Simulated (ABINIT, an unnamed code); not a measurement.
# C (Diamond): elastic constants by linear response

How stiff is C (Diamond), and how do its ions respond?

Calculated with ABINIT 10.8.3; DFT LDA, scalar-relativistic, plane waves, PseudoDojo norm-conserving pseudopotentials.

**What experiment says.**

For C, diamond cubic (pristine diamond, quoted literature value), “Creating two-dimensional solid helium via diamond lattice confinement” (2022, pmc:9553866) quotes earlier work: lattice constant a (cubic lattice constant a) 3.567 Å [literature experimental value quoted in the paper's theory part for comparison …].

For C, diamond cubic (HPHT type Ib (001) substrate, 300 K), “Surface Morphology and Microstructure Evolution of Single Crystal Diamond during Different Homoepitaxial Growth Stages” (2021, pmc:8537231) gives, by confocal Raman, 532 nm excitation: Raman mode (first-order diamond Raman peak, HPHT substrate (point V)) 1331.19 cm⁻¹ [nitrogen-containing type Ib HPHT substrate, measured on the cross-section; broader line …].

Report form: the programs' logs are mostly left out.

### 1. The starting structure

The structure is cubic, space group Fd-3m (No. 227). The conventional cell has a = 3.538 Å, b = 3.538 Å, c = 3.538 Å, α = 90.00°, β = 90.00°, γ = 90.00°. Nearest to C lie 4 C at 1.53 Å.

### 2. Relaxation

Frequencies change by per cents with a per cent of volume, so the structure is first brought to rest at this level of theory.

The starting cell comes from a relaxation made beforehand in the unnamed code (LDA, PseudoDojo NC).

relax.abi reads:

```
# relaxation
ionmov 2
optcell 2
dilatmx 1.08
ntime 40
tolmxf 2.0d-06
tolvrs 1.0d-14
prtwf 0
prtden 0
chksymtnons 0

# basis, mesh and filling
ecut 37.0
ecutsm 0.5
ngkpt 10 10 10
nshiftk 1
shiftk 0.0 0.0 0.0
istwfk *1
occopt 1
nband 4
nstep 100
diemac 9.0
prtebands 0
prtgsr 0
useylm 1

# cell and atoms
acell 3*1.0 Angstrom
rprim 
    0.0 1.769092906 1.769092906
    1.769092906 0.0 1.769092906
    1.769092906 1.769092906 0.0
ntypat 1
znucl 6
natom 2
typat 1 1
xred 
    0.0 0.0 0.0
    0.25 0.25 0.25
pp_dirpath "./pseudo"
pseudos "C.upf"
```

Command:

```sh
> OMP_NUM_THREADS=1 mpirun -n 2 abinit relax.abi > relax.log
```

Little changed from the start: no atom moved by 0.005 Å and no cell edge by 0.1 %.

This step gave:

| Quantity | Value |
| --- | --- |
| volume per atom | 5.536 Å³ |
| pressure | -4.64e-4 GPa |

### 3. Ground state

The response is built on these wavefunctions, so the potential is converged far more tightly than an energy would need. The mesh is shifted off Γ, since shifted meshes converge sums over the zone faster. ecutsm smooths the kinetic energy at the cutoff, which the strain response needs since the basis changes with the cell.

gs.abi reads:

```
# ground state
tolvrs 1.0d-16
prtden 1
prtwf 1

# basis, mesh and filling
ecut 37.0
ecutsm 0.5
ngkpt 8 8 8
nshiftk 4
shiftk 
    0.5 0.5 0.5
    0.5 0.0 0.0
    0.0 0.5 0.0
    0.0 0.0 0.5
istwfk *1
occopt 1
nband 4
nstep 100
diemac 9.0
prtebands 0
prtgsr 0
useylm 1

# cell and atoms
acell 3*1.0 Angstrom
rprim 
    0.0 1.769021628 1.769021628
    1.769021628 0.0 1.769021628
    1.769021628 1.769021628 0.0
ntypat 1
znucl 6
natom 2
typat 1 1
xred 
    0.0 0.0 0.0
    0.25 0.25 0.25
pp_dirpath "./pseudo"
pseudos "C.upf"
```

Command:

```sh
> OMP_NUM_THREADS=1 mpirun -n 2 abinit gs.abi > gs.log
```

Read from the output:

- pressure: 0.06714 GPa

The cell stands at 0.067 GPa, close enough for phonons.

### 4. Empty bands

Empty bands on the ground state's density check that the gap assumed so far is there in this cell.

gap.abi reads:

```
# empty bands on the ground state's density
iscf -2
getden_filepath "gso_DEN"
tolwfr 1.0d-12
nbdbuf 2
prtwf 0

# basis, mesh and filling
ecut 37.0
ecutsm 0.5
ngkpt 12 12 12
nshiftk 1
shiftk 0.0 0.0 0.0
istwfk *1
occopt 1
nband 8
nstep 100
diemac 9.0
prtebands 0
prtgsr 0
useylm 1

# cell and atoms
acell 3*1.0 Angstrom
rprim 
    0.0 1.769021628 1.769021628
    1.769021628 0.0 1.769021628
    1.769021628 1.769021628 0.0
ntypat 1
znucl 6
natom 2
typat 1 1
xred 
    0.0 0.0 0.0
    0.25 0.25 0.25
pp_dirpath "./pseudo"
pseudos "C.upf"
```

Command:

```sh
> OMP_NUM_THREADS=1 mpirun -n 2 abinit gap.abi > gap.log
```

This step gave:

* gap on the k-mesh: 4.222 eV

In this cell the gap on the mesh is 4.2 eV, indirect (smallest direct 5.6 eV), so fixed occupations hold.

### 5. Linear response at Γ

The derivative of the wavefunctions by k comes first, since the response to a field is built on it; then the field and the displacements that symmetry doesn't supply are solved at q = 0. Strain perturbations add the elastic tensor; with an inversion centre the piezoelectric one vanishes.

It reads the wavefunctions written in step 3.

dfpt_gamma.abi reads:

```
ndtset 2

# common to the responses
getwfk_filepath "gso_WFK"
kptopt 2
nqpt 1
qpt 0.0 0.0 0.0
asr 0
chneut 0

# d/dk
rfelfd1 2
rfdir1 1 1 1
iscf1 -3
tolwfr1 1.0d-20

# displacements, field, strain
rfphon2 1
rfatpol2 1 2
rfdir2 1 1 1
rfelfd2 3
getddk2 1
rfstrs2 3
tolvrs2 1.0d-10
prtwf2 0

# basis, mesh and filling
ecut 37.0
ecutsm 0.5
ngkpt 8 8 8
nshiftk 4
shiftk 
    0.5 0.5 0.5
    0.5 0.0 0.0
    0.0 0.5 0.0
    0.0 0.0 0.5
istwfk *1
occopt 1
nband 4
nstep 100
diemac 9.0
prtebands 0
prtgsr 0
useylm 1

# cell and atoms
acell 3*1.0 Angstrom
rprim 
    0.0 1.769021628 1.769021628
    1.769021628 0.0 1.769021628
    1.769021628 1.769021628 0.0
ntypat 1
znucl 6
natom 2
typat 1 1
xred 
    0.0 0.0 0.0
    0.25 0.25 0.25
pp_dirpath "./pseudo"
pseudos "C.upf"
```

Command:

```sh
> OMP_NUM_THREADS=1 mpirun -n 2 abinit dfpt_gamma.abi > dfpt_gamma.log
```

Read from the output:

```yaml
miss_of_the_charge_sum_rule: 8.54e-5 e
largest_acoustic_frequency_at_the_zone_centre_before_the_sum_rule: 0.63 cm⁻¹
highest_optical_zone_centre_mode_no_lo_to_term: 1322 cm⁻¹
lowest_optical_zone_centre_mode: 1322 cm⁻¹
mean_high_frequency_dielectric_constant: 5.705
```

The Born charge (rows field, columns displacement), before the sum rule vanishes on all sites.

High-frequency dielectric tensor:

```
5.70 0.00 0.00
0.00 5.70 0.00
0.00 0.00 5.70
```

The acoustic modes at Γ come out as far as 0.6 cm⁻¹ from zero, where they should vanish, a small numerical error; the Born charges miss their sum rule by 8.5e-5 e, which is good.

### 6. Zone-centre analysis

anaddb reads the merged derivatives and imposes the acoustic sum rule. Relaxed-ion constants follow from the clamped ones, the internal strain and the force constants.

anaddb.abi reads:

```
ddb_filepath "gamma_DDB"
output_file "anaddb.abo"
outdata_prefix "anaddb"
asr 1
chneut 1
enunit 2
eivec 1
nph1l 1
qph1l 0.0 0.0 0.0 1.0
dieflag 3
nph2l 3
qph2l 
    1.0 0.0 0.0 0.0
    0.0 0.0 1.0 0.0
    1.0 1.0 1.0 0.0
elaflag 3
instrflag 1
```

mrgddb.in reads:

```
gamma_DDB
merged
2
dfpt_gammao_DS2_DDB
gso_DDB
```

Command:

```sh
> mrgddb < mrgddb.in > mrgddb.log
> OMP_NUM_THREADS=1 anaddb anaddb.abi > anaddb.log
```

Read from the output:

```
miss of the charge sum rule : 8.50e-5 e
```

No LO-TO term; unit eigenvectors of the mass-weighted matrix, from anaddb's displacements. Modes at Γ:

| mode | frequency (cm⁻¹) | symmetry |
| --- | --- | --- |
| 1 | 0.0 | acoustic |
| 2 | 0.0 | acoustic |
| 3 | 0.0 | acoustic |
| 4 | 1321.8 | T2g |
| 5 | 1321.8 | T2g |
| 6 | 1321.8 | T2g |

Displacements in mode 5 (1321.8 cm⁻¹), the largest set to 1:
```
C1   0.00  1.00  0.00
C2   0.00 -1.00  0.00
```

C, clamped ions (GPa):

```
1120  155  155    0    0    0
 155 1120  155    0    0    0
 155  155 1120    0    0    0
   0    0    0  606    0    0
   0    0    0    0  606    0
   0    0    0    0    0  606
```

C, relaxed ions (GPa):

```
1120  155  155    0    0    0
 155 1120  155    0    0    0
 155  155 1120    0    0    0
   0    0    0  599    0    0
   0    0    0    0  599    0
   0    0    0    0    0  599
```

The rule moves no optical mode by more than 0.1 cm⁻¹.

### 7. Cross-check with the unnamed code

The same cell, potentials and cutoff go through another code, on another k mesh. Its k mesh is centred on Γ.

This step: DFT LDA, scalar-relativistic, plane waves, PseudoDojo norm-conserving pseudopotentials (unnamed code).

input.yaml reads:

```yaml
crystal:
  lattice:
    - [0.0, 1.769021628, 1.769021628]
    - [1.769021628, 0.0, 1.769021628]
    - [1.769021628, 1.769021628, 0.0]
  atoms:
    - { symbol: C, position: [0.0, 0.0, 0.0] }
    - { symbol: C, position: [0.25, 0.25, 0.25] }
kpoints:
  mp_grid: { grid: [12, 12, 12] }
hamiltonian:
  xc: lda
  pseudopotentials: { kind: nc, accuracy: standard }
scf:
  occupations: { method: fixed }
output:
  eigenvalues: true
basis:
  ecutwfc: 1006.821
phonons:
  method: dfpt
  dielectric: true
  rigid_motions: translations
```

Command:

```sh
> dft run input.yaml --threads 2 --pin off --max-ram 4096MiB --backend cpu --events-out ev --progress --plain --runs-dir out
```

The job ended after 32 s (2 threads; peak memory 0.54 GiB).

Read from the output:

* sum-rule residual before enforcement: 5.30e-4 eV/Å²
* miss of the charge sum rule: 2.56e-4 e
* estimated error of the dielectric tensor: 0.01465
* estimated error of the Born charges: 0.004192 e

### 8. The two compared: ABINIT PseudoDojo and the unnamed code, PseudoDojo

Numbers from this step:

```
root-mean-square difference : 0.08 cm⁻¹
largest difference          : 0.08 cm⁻¹
```

Frequencies side by side, by row:

| q (reciprocal lattice) | mode | ABINIT PseudoDojo (cm⁻¹) | unnamed code, PseudoDojo (cm⁻¹) |
| --- | --- | --- | --- |
| 0 0 0 | 1 | 0 | 0 |
| 0 0 0 | 2 | 0 | 0 |
| 0 0 0 | 3 | 0 | 0 |
| 0 0 0 | 4 | 1322 | 1322 |
| 0 0 0 | 5 | 1322 | 1322 |
| 0 0 0 | 6 | 1322 | 1322 |

The two runs side by side. Further quantities:

| quantity | ABINIT PseudoDojo | unnamed code, PseudoDojo |
| --- | --- | --- |
| mean ε∞ | 5.705 | 5.705 |
| largest Born charge in size (e; the first before, the second after the charge sum rule) | 0 | 0 |
| summed IR intensity ((D/Å)²/amu) | 0 | 0 |

At the zone centre the largest difference (acoustic modes at Γ apart) is 0.006 % of the highest mode.

### 9. Finite strains in the unnamed code

Finite strains of the cell give the same constants by another road.

Edit input.yaml of step 7 so:

```diff
@@ -16,2 +16,4 @@
 output:
+  forces: true
+  stress: true
   eigenvalues: true
@@ -19,5 +21,3 @@
   ecutwfc: 1006.821
-phonons:
-  method: dfpt
-  dielectric: true
-  rigid_motions: translations
+elastic:
+  mode: relaxed_ion
```

The job ended after 46 s (2 threads; peak memory 0.33 GiB).

This step gave:

| Item | Value |
| --- | --- |
| pressure | 0.02879 GPa |

The Voigt bulk modulus by finite strains is 466.5 GPa.

### 10. The two compared

The two runs side by side. Further quantities:

| quantity | ABINIT | unnamed code |
| --- | --- | --- |
| C11 (GPa) | 1120 | 1100 |
| C12 (GPa) | 155.5 | 149.9 |
| C13 (GPa) | 155.5 | 149.9 |
| C22 (GPa) | 1120 | 1100 |
| C23 (GPa) | 155.5 | 149.9 |
| C33 (GPa) | 1120 | 1100 |
| C44 (GPa) | 598.8 | 593 |
| C55 (GPa) | 598.8 | 593 |
| C66 (GPa) | 598.8 | 593 |

### 11. What came out

| Item | Value |
| --- | --- |
| space group after relaxation | Fd-3m |
| volume per atom | 5.54 Å³ |
| highest optical zone-centre mode (no LO-TO term) | 1322 cm⁻¹ |
| mean high-frequency dielectric constant | 5.70 |
| C11, C33, C44, C12 (relaxed ions) | 1120, 1120, 598.8, 155.5 GPa |
| imaginary optical modes at the zone centre (no q mesh in this session) | none |
| largest difference from the unnamed code, PseudoDojo | 0.08 cm⁻¹ |

C (Diamond) has a bulk modulus of 477.1 GPa (Voigt mean, relaxed ions). With an inversion centre the piezoelectric tensor vanishes by symmetry. At the LDA level the optical modes of C (Diamond) at the zone centre lie at 1322 cm⁻¹. Letting the ions relax under strain lowers the stiffness by up to 6.9 GPa. Strain response and finite strains agree within 1.8 % of the largest constant. ABINIT PseudoDojo and the unnamed code, PseudoDojo agree to 0.08 cm⁻¹ (0.006 % of the highest mode compared) on all solved modes but the acoustic ones at Γ. These are harmonic frequencies at zero temperature: anharmonic shifts and linewidths and thermal expansion are left out. The unnamed code warns that the cutoff lies 10 % under the one recommended for these files; agreement at one cutoff is not convergence.

Computed beside measured:

| quantity | measured | LDA PseudoDojo norm-conserving, ABINIT | LDA PseudoDojo norm-conserving |
| --- | --- | --- | --- |
| lattice constant a (Å) | 3.567 | 3.538 (-0.8 %) | - |
| Raman mode, first-order diamond Raman … (cm⁻¹) | 1331.19 | 1322 (-0.7 %) | 1322 (-0.7 %) |

Measured values from pmc:9553866 (2022) and pmc:8537231 (2021).

How well it matches: The lattice constant a is off by -0.8 %: fair agreement. The Raman mode is off by -0.7 % at LDA PseudoDojo norm-conserving, ABINIT: good agreement. The grades are ours: good and fair within 0.7 and 1.5 % for the lattice constant a and 3 and 7 % for the Raman mode. 1 further measured lines are left out: they lack a usable label, or no computed mode of their label or degeneracy could be paired (by label, or within 15 % without labels). Zero-point motion and thermal expansion (measured at up to 300 K) are not in the computed lattice constants and Raman mode.

[Host names and launcher messages were left out of these logs when they were recorded.]

[Logs are printed without paths, hosts, clocks, repeated set-up lines and the standing remarks that a program may print on its own settings, such as how far it seeks lower states.]

[Hosts, paths, dates, database ids (printed as entryN), source tags and the programs' standing remarks are cut or masked in the printed files.]
